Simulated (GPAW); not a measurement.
The Cl K edge of atom 2 in AgCl (Pm-3m), with 8 Ag at 2.97 Å (cubic, site symmetry m-3m), was computed in 3 ways: excited-electron core hole (neutral cell), half core hole and no core hole. Program and functional: GPAW, LDA, Gaussian full width 0.9 eV up to 4 eV, rising linearly to 3.5 eV at 25 eV; cells of 2 and 8 atoms (the run without a hole in the smaller).

Each run is counted from its own lowest empty level or Fermi level and scaled to a mean of 1 over its first 20 eV.

```csv
E (eV),run 1,run 2,run 3
-2.00,0.00,0.00,0.00
-1.25,0.00,0.00,0.00
-0.50,0.01,0.17,0.01
0.25,0.10,1.27,0.07
1.00,0.26,1.38,0.28
1.75,0.81,0.36,0.93
2.50,2.85,0.45,2.49
3.25,1.91,1.32,1.14
4.00,0.31,1.84,0.31
4.75,0.55,1.09,0.68
5.50,1.21,0.85,1.55
6.25,1.60,0.86,1.72
7.00,1.41,0.68,1.36
7.75,1.56,1.03,1.33
8.50,1.22,0.95,0.99
9.25,0.95,0.75,0.93
10.00,1.14,0.76,1.16
10.75,1.07,0.84,1.02
11.50,0.85,0.83,0.82
12.25,0.77,0.78,0.80
13.00,0.81,0.64,0.86
13.75,0.79,0.53,0.87
14.50,0.75,0.58,0.81
15.25,0.68,0.78,0.68
16.00,0.60,1.05,0.62
16.75,0.62,1.35,0.68
17.50,0.72,1.58,0.85
18.25,0.90,1.64,1.09
19.00,1.11,1.52,1.35
19.75,1.29,1.39,1.54
20.50,1.38,1.35,1.61
21.25,1.40,1.37,1.58
22.00,1.40,1.38,1.52
22.75,1.41,1.33,1.50
23.50,1.41,1.21,1.49
24.25,1.38,1.06,1.46
25.00,1.32,0.93,1.38
25.75,1.23,0.86,1.28
26.50,1.13,0.85,1.16
27.25,1.05,0.87,1.06
28.00,0.98,0.90,1.00
28.75,0.94,0.93,0.97
29.50,0.92,0.96,0.96
30.25,0.91,0.99,0.97
31.00,0.92,1.00,1.00
```

Which run is which?

Run 1: no core hole (area from −2 to 6 eV 6.2, main maxima 2.7 eV (3.16), 6.1 eV (1.61), 7.8 eV (1.56) and 23.2 eV (1.42)). Run 2: excited-electron core hole (neutral cell) (area from −2 to 6 eV 6.7, main maxima 0.7 eV (1.67), 3.9 eV (1.86), 8.0 eV (1.06) and 18.1 eV (1.64)). Run 3: half core hole (area from −2 to 6 eV 5.8, main maxima 2.6 eV (2.51), 6.0 eV (1.79), 10.1 eV (1.16) and 20.5 eV (1.61)). With each curve scaled to its own mean, the area from −2 to 6 eV with the hole is 6.7 against 6.2, and the centre of weight from −1 to 20 eV moves by +0.8 eV (first and strongest maxima below 20 eV: 2.7 eV (3.16), 6.1 eV (1.61) and 7.8 eV (1.56) without the hole, 0.7 eV (1.67), 3.9 eV (1.86) and 18.1 eV (1.64) with it); the shape changes all the same, by 59 % r.m.s.

Measured cost of this study's runs, whether or not they are used above (GPAW, LDA, AgCl, cutoff 430 eV), all on 2 MPI ranks of Arm Neoverse V2, shared host:

| run | atoms | k-mesh | spectrum's k-mesh | empty bands | core hole | wall time |
| --- | --- | --- | --- | --- | --- | --- |
| SCF | 2 | 7×7×7 | – | – | – | 3.9 s |
| core-level spectrum | 2 | 10×10×10 | 9×9×9 | 27 | – | 28 s |
| core-level spectrum | 8 | 5×5×5 | 6×6×6 | 99 | XCH | 3.3 min |
| core-level spectrum | 8 | 5×5×5 | 6×6×6 | 99 | HCH | 3.3 min |

[Banner, clock and machine lines of the logs are left out without a mark of their own.]

[Logs are printed without paths, hosts, clocks, repeated set-up lines and the standing remarks that a program may print on its own settings, such as how far it seeks lower states.]

[Hosts, paths, dates, database ids (printed as entryN), source tags and the programs' standing remarks are cut or masked in the printed files.]

[Lists of maxima count a maximum above −3 eV only where it reaches 4 % of the highest in the window and stands out from its surroundings by 2 % of it (1.5 % where it reaches 55 %); shoulders and weaker maxima are passed over, and of the rest the first, up to two pre-edge ones and the few strongest are named.]
